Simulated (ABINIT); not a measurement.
# MgF2 (Sellaite): G0W0 with ABINIT, start to end, part 2 of 3

Aim: the G0W0 gap of MgF2 (Sellaite) on PBE, step by step.

ABINIT 10.8.3; PBE and many-body steps on it, plane waves. Known limits of the many-body steps: not at the basis limit; coarse k mesh.

So far. Step 2 (Ground state): The gap is direct, at Γ.

### 3. Bands along the symmetry lines

Level of this step: DFT, PBE, plane waves, norm-conserving pseudopotentials (ABINIT).

The cheap functional maps the bands first; the places of the edges decide which points the dearer methods must see.

The input, run.abi:

```
acell 3*1.0 Angstrom
rprim 
  4.625000000000 0.000000000000 0.000000000000
  0.000000000000 4.625000000000 0.000000000000
  0.000000000000 0.000000000000 3.052000000000
ntypat 2
znucl 12 9
natom 6
typat 1 1 2 2 2 2
xred 
  0.000000000000 0.000000000000 0.000000000000
  0.500000000000 0.500000000000 0.500000000000
  0.303000000000 0.303000000000 0.000000000000
  0.197000000000 0.803000000000 0.500000000000
  0.697000000000 0.697000000000 0.000000000000
  0.803000000000 0.197000000000 0.500000000000
pp_dirpath "pseudos"
pseudos "Mg.upf, F.upf"
ecut 38
iscf -2
irdden 1
kptopt 0
nkpt 75
kpt 
  0.00000000 0.00000000 0.00000000
  0.00000000 0.06250000 0.00000000
  0.00000000 0.12500000 0.00000000
  0.00000000 0.18750000 0.00000000
  0.00000000 0.25000000 0.00000000
  0.00000000 0.31250000 0.00000000
  0.00000000 0.37500000 0.00000000
  0.00000000 0.43750000 0.00000000
  0.00000000 0.50000000 0.00000000
  0.06250000 0.50000000 0.00000000
  0.12500000 0.50000000 0.00000000
  0.18750000 0.50000000 0.00000000
  0.25000000 0.50000000 0.00000000
  0.31250000 0.50000000 0.00000000
  0.37500000 0.50000000 0.00000000
  0.43750000 0.50000000 0.00000000
  0.50000000 0.50000000 0.00000000
  0.43750000 0.43750000 0.00000000
  0.37500000 0.37500000 0.00000000
  0.31250000 0.31250000 0.00000000
  0.25000000 0.25000000 0.00000000
  0.18750000 0.18750000 0.00000000
  0.12500000 0.12500000 0.00000000
  0.06250000 0.06250000 0.00000000
  0.00000000 0.00000000 0.00000000
  0.00000000 0.00000000 0.06250000
  0.00000000 0.00000000 0.12500000
  0.00000000 0.00000000 0.18750000
  0.00000000 0.00000000 0.25000000
  0.00000000 0.00000000 0.31250000
  0.00000000 0.00000000 0.37500000
  0.00000000 0.00000000 0.43750000
  0.00000000 0.00000000 0.50000000
  0.00000000 0.06250000 0.50000000
  0.00000000 0.12500000 0.50000000
  0.00000000 0.18750000 0.50000000
  0.00000000 0.25000000 0.50000000
  0.00000000 0.31250000 0.50000000
  0.00000000 0.37500000 0.50000000
  0.00000000 0.43750000 0.50000000
  0.00000000 0.50000000 0.50000000
  0.06250000 0.50000000 0.50000000
  0.12500000 0.50000000 0.50000000
  0.18750000 0.50000000 0.50000000
  0.25000000 0.50000000 0.50000000
  0.31250000 0.50000000 0.50000000
  0.37500000 0.50000000 0.50000000
  0.43750000 0.50000000 0.50000000
  0.50000000 0.50000000 0.50000000
  0.43750000 0.43750000 0.50000000
  0.37500000 0.37500000 0.50000000
  0.31250000 0.31250000 0.50000000
  0.25000000 0.25000000 0.50000000
  0.18750000 0.18750000 0.50000000
  0.12500000 0.12500000 0.50000000
  0.06250000 0.06250000 0.50000000
  0.00000000 0.00000000 0.50000000
  0.00000000 0.50000000 0.00000000
  0.00000000 0.50000000 0.06250000
  0.00000000 0.50000000 0.12500000
  0.00000000 0.50000000 0.18750000
  0.00000000 0.50000000 0.25000000
  0.00000000 0.50000000 0.31250000
  0.00000000 0.50000000 0.37500000
  0.00000000 0.50000000 0.43750000
  0.00000000 0.50000000 0.50000000
  0.50000000 0.50000000 0.00000000
  0.50000000 0.50000000 0.06250000
  0.50000000 0.50000000 0.12500000
  0.50000000 0.50000000 0.18750000
  0.50000000 0.50000000 0.25000000
  0.50000000 0.50000000 0.31250000
  0.50000000 0.50000000 0.37500000
  0.50000000 0.50000000 0.43750000
  0.50000000 0.50000000 0.50000000
istwfk *1
nband 31
nbdbuf 2
tolwfr 1e-08
nstep 40
prtwf 0
prtvol 0
indata_prefix "in"
outdata_prefix "out"
tmpdata_prefix "tmp"
```

Started as:

```sh
> OMP_NUM_THREADS=1 mpirun -n 4 abinit run.abi > log
```

Numbers of over 12 decimals in the logs are rounded to 6 here.

Output:

```text
.Version 10.8.3 of ABINIT. v10.8.2 released Aug 2026.

 Symmetries : space group P4_2/m n m (#136); Bravais tP (primitive tetrag.)
[... echo of the input left out ...]
== DATASET  1 ==================================================================
-   mpi_nproc: 4, omp_nthreads: 1 (-1 if OMP is not activated)

--- !DatasetInfo
iteration_state: {dtset: 1, }
dimensions: {natom: 6, nkpt: 75, mband: 31, nsppol: 1, nspinor: 1, nspden: 1, mpw: 4968, }
cutoff_energies: {ecut:  38.0, pawecutdg:  -1.0, }
electrons: {nelect:   4.80000000E+01, charge:   0.00000000E+00, occopt:   1.00000000E+00, tsmear:   1.00000000E-02, }

 Real(R)+Recip(G) space primitive vectors, cartesian coordinates (Bohr,Bohr^-1):
 R(1)=  8.7399833  0.0000000  0.0000000  G(1)=  0.1144167  0.0000000  0.0000000
 R(2)=  0.0000000  8.7399833  0.0000000  G(2)=  0.0000000  0.1144167  0.0000000
 R(3)=  0.0000000  0.0000000  5.7674441  G(3)=  0.0000000  0.0000000  0.1733870
 Unit cell volume ucvol=  4.4055954E+02 bohr^3
 Angles (23,13,12)=  9.00000000E+01  9.00000000E+01  9.00000000E+01 degrees

 getcut: wavevector=  0.0000  0.0000  0.0000  ngfft=  50  50  36
         ecut(hartree)=     38.000   => boxcut(ratio)=   2.06159

--- Pseudopotential description ------------------------------------------------
- Mg Generated using ONCVPSP code by D. R. Hamann
- 12.00000  10.00000  171031                  znucl, zion, pspdat
12 -101130 1 -1 1510                          pspcod,pspxc,lmax,lloc,mmax
     nproj     2     2     0
  pspatm : epsatm=    9.22893308
         --- l  ekb(1:nproj) -->
             0    2.250005   -0.808630
             1   -6.469357   -2.503313
 pspatm: atomic psp has been read  and splines computed

- F Generated using ONCVPSP code by D. R. Hamann
-  9.00000   7.00000  171031                  znucl, zion, pspdat
12 -101130 2 -1 832                           pspcod,pspxc,lmax,lloc,mmax
     nproj     2     2     1
  pspatm : epsatm=    4.87625608
         --- l  ekb(1:nproj) -->
             0    6.519403    1.070094
[...]
2   -2.441503
 pspatm: atomic psp has been read  and splines computed

--------------------------------------------------------------------------------

================================================================================
 prteigrs : about to open file out_EIG
 Non-SCF case, kpt    1 (  0.00000  0.00000  0.00000), residuals and eigenvalues=
  7.90E-09  3.22E-09  2.21E-09  5.28E-09  1.87E-09  3.58E-09  8.69E-09  7.06E-10
  3.42E-09  1.44E-09  5.64E-09  3.27E-09  2.13E-09  4.60E-09  3.68E-09  6.32E-09
  4.52E-09  3.06E-09  1.50E-09  4.99E-09  1.77E-09  1.99E-09  3.33E-09  2.00E-09
  1.68E-09  4.85E-09  8.32E-09  4.51E-09  4.80E-09  1.89E-06  2.80E-09
 -2.6028E+00 -2.6028E+00 -1.3826E+00 -1.3826E+00 -1.3815E+00 -1.3815E+00
 -1.3814E+00 -1.3813E+00 -7.5687E-01 -7.2649E-01 -7.2649E-01 -7.2411E-01
[...]
-4.9024E-02 -4.9024E-02 -1.9680E-02 -1.9680E-02 -1.5197E-02 -1.5197E-02
  4.9354E-01  4.9354E-01  4.9420E-01  4.9420E-01  5.4090E-01  5.4143E-01
  5.5699E-01

--- !ResultsGS
iteration_state: {dtset: 1, }
comment   : Summary of ground state results
lattice_vectors:
- [  8.7399833,   0.0000000,   0.0000000, ]
- [  0.0000000,   8.7399833,   0.0000000, ]
- [  0.0000000,   0.0000000,   5.7674441, ]
lattice_lengths: [   8.73998,    8.73998,    5.76744, ]
lattice_angles: [ 90.000,  90.000,  90.000, ] # degrees, (23, 13, 12)
lattice_volume:   4.4055954E+02
convergence: {deltae:  0.000E+00, res2:  0.000E+00, residm:  9.997E-09, diffor:  0.000E+00, }
etotal    :  -2.17847797E+02
entropy   :   0.00000000E+00
fermie    :   2.49386954E-03
cartesian_stress_tensor: null
pressure_GPa: null
xred      :
- [  0.0000E+00,   0.0000E+00,   0.0000E+00, Mg]
- [  5.0000E-01,   5.0000E-01,   5.0000E-01, Mg]
- [  3.0300E-01,   3.0300E-01,   0.0000E+00,  F]
- [  1.9700E-01,   8.0300E-01,   5.0000E-01,  F]
- [  6.9700E-01,   6.9700E-01,   0.0000E+00,  F]
- [  8.0300E-01,   1.9700E-01,   5.0000E-01,  F]
cartesian_forces: null
force_length_stats: {min: null, max: null, mean: null, }

 Integrated electronic density in atomic spheres:
 ------------------------------------------------
 Atom  Sphere_radius  Integrated_density
[...]
================================================================================

 ----iterations are completed or convergence reached----

 Mean square residual over all n,k,spin=   45.050E-10; max=  99.966E-10
 reduced coordinates (array xred) for    6 atoms
[...]
0.697000000000      0.697000000000      0.000000000000
       0.803000000000      0.197000000000      0.500000000000

 cartesian coordinates (angstrom) at end:
    1      0.000000     0.000000     0.000000
    2      2.312500     2.312500     1.526000
    3      1.401375     1.401375     0.000000
    4      0.911125     3.713875     1.526000
    5      3.223625     3.223625     0.000000
    6      3.713875     0.911125     1.526000
 length scales=  1.889726125908  1.889726125908  1.889726125908 bohr
              =  1.000000000000  1.000000000000  1.000000000000 angstroms
 prteigrs : about to open file out_EIG
 Eigenvalues (hartree) for nkpt=  75  k points:
 kpt#   1, nband= 31, wtk=  1.00000, kpt=  0.0000  0.0000  0.0000 (reduced coord)
[...]
kpt#   2, nband= 31, wtk=  1.00000, kpt=  0.0000  0.0625  0.0000 (reduced coord)
[...]
kpt#   3, nband= 31, wtk=  1.00000, kpt=  0.0000  0.1250  0.0000 (reduced coord)
[...]
kpt#  74, nband= 31, wtk=  1.00000, kpt=  0.5000  0.5000  0.4375 (reduced coord)
[...]
0.48828    0.48828    0.48938    0.48938    0.54825    0.54889    0.56146
 kpt#  75, nband= 31, wtk=  1.00000, kpt=  0.5000  0.5000  0.5000 (reduced coord)
[...]
-0.73211   -0.73211   -0.72582   -0.72582   -0.13499   -0.13499   -0.10798   -0.10798
  -0.05138   -0.05138   -0.04902   -0.04902   -0.01968   -0.01968   -0.01520   -0.01520
   0.49354    0.49354    0.49420    0.49420    0.54090    0.54143    0.55699

== END DATASET(S) ==============================================================
================================================================================

 -outvars: echo values of variables after computation  --------
            nband          31
             nkpt          75
          spgroup         136
 [... the other variables as echoed above ...]

 Calculation completed.
```

It took 43 s on 4 MPI ranks of AMD EPYC 9R45, shared host; peak memory 0.47 GiB.

This step gave:

```
gap                        : 7.152 eV
k of the valence top       : 0, 0, 0
k of the conduction bottom : 0, 0, 0
least direct gap           : 7.152 eV
```

The gap is 7.152 eV, as in the run before at this level.

Electronic bands along the path, in eV, zero at the top of the highest filled band:

```
    point  band 21  band 22  band 23  band 24  band 25  band 26  band 27  band 28
        Γ    -0.74    -0.33    -0.33     0.00     7.15    12.31    12.31    13.82
  halfway    -0.82    -0.81    -0.37    -0.14     7.89    11.31    12.70    13.96
        X    -0.98    -0.98    -0.38    -0.38     9.55     9.55    13.56    13.56
  halfway    -1.07    -1.07    -0.51    -0.51    10.04    10.04    12.75    12.75
        M    -0.95    -0.95    -0.77    -0.77    11.25    11.25    11.34    11.34
  halfway    -1.06    -0.89    -0.49    -0.27     8.53    11.69    11.76    13.78
        Γ    -0.74    -0.33    -0.33     0.00     7.15    12.31    12.31    13.82
  halfway    -1.61    -0.52    -0.52    -0.30     8.78    13.54    13.54    14.10
        Z    -1.14    -1.14    -0.85    -0.85    11.88    11.88    15.02    15.02
  halfway    -0.94    -0.94    -0.76    -0.76    12.17    12.17    14.51    14.51
        R    -0.73    -0.73    -0.66    -0.66    12.79    12.79    13.49    13.49
  halfway    -0.71    -0.71    -0.57    -0.57    12.95    12.95    13.52    13.52
        A    -0.60    -0.60    -0.48    -0.48    13.36    13.36    13.38    13.38
  halfway    -0.87    -0.76    -0.70    -0.69    12.36    12.45    14.29    14.54
        Z    -1.14    -1.14    -0.85    -0.85    11.88    11.88    15.02    15.02
jump to X    -0.98    -0.98    -0.38    -0.38     9.55     9.55    13.56    13.56
  halfway    -0.92    -0.92    -0.47    -0.47    10.71    10.71    14.62    14.62
        R    -0.73    -0.73    -0.66    -0.66    12.79    12.79    13.49    13.49
jump to M    -0.95    -0.95    -0.77    -0.77    11.25    11.25    11.34    11.34
  halfway    -0.69    -0.69    -0.63    -0.63    12.15    12.15    12.21    12.21
        A    -0.60    -0.60    -0.48    -0.48    13.36    13.36    13.38    13.38
```

### 4. Empty states on the mesh, 4×4×4 mesh, 73 bands

The sums over transitions need many empty states on a uniform mesh; this step solves for them.

The input, run.abi:

```
acell 3*1.0 Angstrom
rprim 
  4.625000000000 0.000000000000 0.000000000000
  0.000000000000 4.625000000000 0.000000000000
  0.000000000000 0.000000000000 3.052000000000
ntypat 2
znucl 12 9
natom 6
typat 1 1 2 2 2 2
xred 
  0.000000000000 0.000000000000 0.000000000000
  0.500000000000 0.500000000000 0.500000000000
  0.303000000000 0.303000000000 0.000000000000
  0.197000000000 0.803000000000 0.500000000000
  0.697000000000 0.697000000000 0.000000000000
  0.803000000000 0.197000000000 0.500000000000
pp_dirpath "pseudos"
pseudos "Mg.upf, F.upf"
ecut 38
ngkpt 4 4 4
nshiftk 1
shiftk 0 0 0
kptopt 1
chksymbreak 0
iscf -2
irdden 1
istwfk *1
nband 73
nbdbuf 6
tolwfr 1e-09
nstep 60
prtvol 0
indata_prefix "in"
outdata_prefix "out"
tmpdata_prefix "tmp"
```

Output:

```text
.Version 10.8.3 of ABINIT. v10.8.2 released Aug 2026.

 Symmetries : space group P4_2/m n m (#136); Bravais tP (primitive tetrag.)
[... echo of the input left out ...]
== DATASET  1 ==================================================================
-   mpi_nproc: 4, omp_nthreads: 1 (-1 if OMP is not activated)

--- !DatasetInfo
iteration_state: {dtset: 1, }
dimensions: {natom: 6, nkpt: 18, mband: 73, nsppol: 1, nspinor: 1, nspden: 1, mpw: 4960, }
cutoff_energies: {ecut:  38.0, pawecutdg:  -1.0, }
electrons: {nelect:   4.80000000E+01, charge:   0.00000000E+00, occopt:   1.00000000E+00, tsmear:   1.00000000E-02, }

 Real(R)+Recip(G) space primitive vectors, cartesian coordinates (Bohr,Bohr^-1):
 R(1)=  8.7399833  0.0000000  0.0000000  G(1)=  0.1144167  0.0000000  0.0000000
 R(2)=  0.0000000  8.7399833  0.0000000  G(2)=  0.0000000  0.1144167  0.0000000
 R(3)=  0.0000000  0.0000000  5.7674441  G(3)=  0.0000000  0.0000000  0.1733870
 Unit cell volume ucvol=  4.4055954E+02 bohr^3
 Angles (23,13,12)=  9.00000000E+01  9.00000000E+01  9.00000000E+01 degrees

 getcut: wavevector=  0.0000  0.0000  0.0000  ngfft=  50  50  36
         ecut(hartree)=     38.000   => boxcut(ratio)=   2.06159

--- Pseudopotential description ------------------------------------------------
- Mg Generated using ONCVPSP code by D. R. Hamann
- 12.00000  10.00000  171031                  znucl, zion, pspdat
12 -101130 1 -1 1510                          pspcod,pspxc,lmax,lloc,mmax
     nproj     2     2     0
  pspatm : epsatm=    9.22893308
         --- l  ekb(1:nproj) -->
             0    2.250005   -0.808630
             1   -6.469357   -2.503313
 pspatm: atomic psp has been read  and splines computed

- F Generated using ONCVPSP code by D. R. Hamann
-  9.00000   7.00000  171031                  znucl, zion, pspdat
12 -101130 2 -1 832                           pspcod,pspxc,lmax,lloc,mmax
     nproj     2     2     1
  pspatm : epsatm=    4.87625608
         --- l  ekb(1:nproj) -->
             0    6.519403    1.070094
[...]
2   -2.441503
 pspatm: atomic psp has been read  and splines computed

--------------------------------------------------------------------------------

================================================================================
 prteigrs : about to open file out_EIG
 Non-SCF case, kpt    1 (  0.00000  0.00000  0.00000), residuals and eigenvalues=
  5.62E-10  6.27E-10  9.70E-11  7.86E-10  8.77E-11  7.70E-10  9.41E-11  6.38E-11
  4.27E-10  1.54E-10  5.36E-10  5.92E-10  2.61E-10  9.93E-11  9.27E-11  2.16E-10
  5.40E-11  6.35E-10  7.01E-11  8.11E-10  8.76E-11  9.28E-11  1.55E-10  9.05E-11
[...]
1.60E-04
 -2.6028E+00 -2.6028E+00 -1.3826E+00 -1.3826E+00 -1.3815E+00 -1.3815E+00
 -1.3814E+00 -1.3813E+00 -7.5687E-01 -7.2649E-01 -7.2649E-01 -7.2411E-01
 -1.4666E-01 -8.8517E-02 -7.4028E-02 -7.4028E-02 -6.7254E-02 -6.6182E-02
[...]
1.4388E+00  1.4810E+00  1.4917E+00  1.5040E+00  1.5124E+00  1.5124E+00
  1.5391E+00  1.5957E+00  1.5957E+00  1.6860E+00  1.7193E+00  1.7647E+00
  1.7654E+00
 prteigrs : prtvol=0 or 1, do not print more k-points.

--- !ResultsGS
iteration_state: {dtset: 1, }
comment   : Summary of ground state results
lattice_vectors:
- [  8.7399833,   0.0000000,   0.0000000, ]
- [  0.0000000,   8.7399833,   0.0000000, ]
- [  0.0000000,   0.0000000,   5.7674441, ]
lattice_lengths: [   8.73998,    8.73998,    5.76744, ]
lattice_angles: [ 90.000,  90.000,  90.000, ] # degrees, (23, 13, 12)
lattice_volume:   4.4055954E+02
convergence: {deltae:  0.000E+00, res2:  0.000E+00, residm:  9.993E-10, diffor:  0.000E+00, }
etotal    :  -2.17847797E+02
entropy   :   0.00000000E+00
fermie    :   2.49386954E-03
cartesian_stress_tensor: null
pressure_GPa: null
xred      :
- [  0.0000E+00,   0.0000E+00,   0.0000E+00, Mg]
- [  5.0000E-01,   5.0000E-01,   5.0000E-01, Mg]
- [  3.0300E-01,   3.0300E-01,   0.0000E+00,  F]
- [  1.9700E-01,   8.0300E-01,   5.0000E-01,  F]
- [  6.9700E-01,   6.9700E-01,   0.0000E+00,  F]
- [  8.0300E-01,   1.9700E-01,   5.0000E-01,  F]
cartesian_forces: null
force_length_stats: {min: null, max: null, mean: null, }

 Integrated electronic density in atomic spheres:
 ------------------------------------------------
 Atom  Sphere_radius  Integrated_density
[...]
================================================================================

 ----iterations are completed or convergence reached----

 Mean square residual over all n,k,spin=   38.675E-11; max=  99.927E-11
 reduced coordinates (array xred) for    6 atoms
[...]
0.697000000000      0.697000000000      0.000000000000
       0.803000000000      0.197000000000      0.500000000000

 cartesian coordinates (angstrom) at end:
    1      0.000000     0.000000     0.000000
    2      2.312500     2.312500     1.526000
    3      1.401375     1.401375     0.000000
    4      0.911125     3.713875     1.526000
    5      3.223625     3.223625     0.000000
    6      3.713875     0.911125     1.526000
 length scales=  1.889726125908  1.889726125908  1.889726125908 bohr
              =  1.000000000000  1.000000000000  1.000000000000 angstroms
 prteigrs : about to open file out_EIG
 Eigenvalues (hartree) for nkpt=  18  k points:
 kpt#   1, nband= 73, wtk=  0.01563, kpt=  0.0000  0.0000  0.0000 (reduced coord)
[...]
1.39222    1.41490    1.41490    1.43053    1.43881    1.48100    1.49167    1.50396
   1.51238    1.51238    1.53911    1.59574    1.59574    1.68597    1.71933    1.76466
   1.76539
 prteigrs : prtvol=0 or 1, do not print more k-points.

== END DATASET(S) ==============================================================
================================================================================

 -outvars: echo values of variables after computation  --------
            nband          73
             nkpt          18
          spgroup         136
 [... the other variables as echoed above ...]

 Calculation completed.
```

Run time: 30 s. Hardware: 4 MPI ranks; peak memory 0.41 GiB; 2 min of CPU time.

Numbers from this step:

```
gap                                                           : 7.152 eV
k of the valence top                                          : 0, 0, 0
k of the conduction bottom                                    : 0, 0, 0
least direct gap                                              : 7.152 eV
k points computed                                             : 18
lowest point of the top converged band, above the valence top : 41.81 eV
```

On this mesh the gap is 7.152 eV.

[end of part 2 of 3]

[Paths, hosts, dates, memory and timing lines, banners, echoed tables and standing remarks are left out of the program output.]

[Logs are printed without paths, hosts, clocks, repeated set-up lines and the standing remarks that a program may print on its own settings, such as how far it seeks lower states.]

[Runs of the session that timed out or met a known fault of the program may be left out.]

[Hosts, paths, dates, database ids (printed as entryN), source tags and the programs' standing remarks are cut or masked in the printed files.]

[G0W0 gaps are taken among the corrected bands and points alone; a level outside them can change the order at an edge.]

[Where the unnamed code stands beside ABINIT at settings called matched, ABINIT's density can come from a denser mesh and the files from another edition; pairs whose starting gaps differed by over 0.03 eV were left out, so agreement reads better than it is.]
